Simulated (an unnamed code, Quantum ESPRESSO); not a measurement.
# WS2 (001), 2H: a film clamped to its substrate

A thin film takes the in-plane lattice of its substrate and is free along the normal. How do the free axis and the stress follow the misfit? The strained cell has c along the film normal; unstrained it is a = 3.1533 Å, b = 3.1533 Å, c = 12.1111 Å, α = 90.00°, β = 90.00°, γ = 120.00°, with 6 atoms.

Calculated with Quantum ESPRESSO 7.5, PBE-D3(BJ), GBRV 1.5 ultrasoft potentials, cutoff 680 eV, Fermi–Dirac smearing 0.02 eV, k-mesh 10×10×3, no spin polarisation, no spin-orbit coupling.

Relaxed positions at 0 %:

```csv
atom,x,y,z
W,0.3333,0.6667,0.2500
W,0.6667,0.3333,0.7500
S,0.3333,0.6667,0.6199
S,0.6667,0.3333,0.1199
S,0.3333,0.6667,0.8801
S,0.6667,0.3333,0.3801
```

```
ε∥ (%)   a (Å)    c (Å)  ε⊥ (%)  σ (GPa, tension positive)
    −3  3.0587  12.2299   0.980                     −10.24
    −2  3.0902  12.1878   0.633                      −6.56
     0  3.1533  12.1111   0.000                      −0.01
     1  3.1848  12.0626  −0.401                       2.92
     2  3.2163  12.0234  −0.724                       5.64
     3  3.2479  11.9847  −1.044                       8.17
```

**Question.** A film of this kind shows the reflection with d = c/8 at 2θ = 60.980° (Cu Kα1, λ = 1.5406 Å). What are its in-plane strain and stress?

Least squares with y = y0 + y1 ε + y2 ε² (ε in %) gives ε⊥ = −0.035 + (−0.3390) ε + (−0.0003) ε² and σ = −0.01 + (3.062) ε + (−0.113) ε² GPa. The linear terms put the ratio of free to applied strain at −0.339 and the biaxial modulus at 306 GPa.

Bragg's law gives c = 8λ/(2 sin θ) = 12.1453 Å, so ε⊥ = 0.282 %. Solving the quadratic for the root near zero gives ε∥ = −0.94 % and σ = −2.98 GPa. The run was made at −1 % and its stress is −3.16 GPa.

With c as the unique axis, zero normal stress gives ε⊥/ε∥ = −2C13/C33 for relaxed atoms, so 2C13/C33 is about 0.34.

The negative ε² term means that the crystal stiffens in compression and softens in tension.

The same fit over all rows at other levels or in other programs gives the strain ratio = −0.317 with PBE-D3(BJ) (unnamed code) and −0.320 with PBE-D3(BJ) (Quantum ESPRESSO, PseudoDojo).

Measured cost of this study's runs, whether or not they are used above (PBE-D3(BJ), WS2, 6 atoms, k-mesh 10×10×3), on shared hosts:

| program | run | cutoff | hardware | runs | wall time |
| --- | --- | --- | --- | --- | --- |
| unnamed code | cell relaxation | 600 eV | 4 threads of Arm Neoverse V1 | 1 | 18 s |
| unnamed code | cell relaxation and bands | 600 eV | 4 threads of Arm Neoverse V1 | 7 | 14 to 21 s each |

[Logs are printed without paths, hosts, clocks, repeated set-up lines and the standing remarks that a program may print on its own settings, such as how far it seeks lower states.]
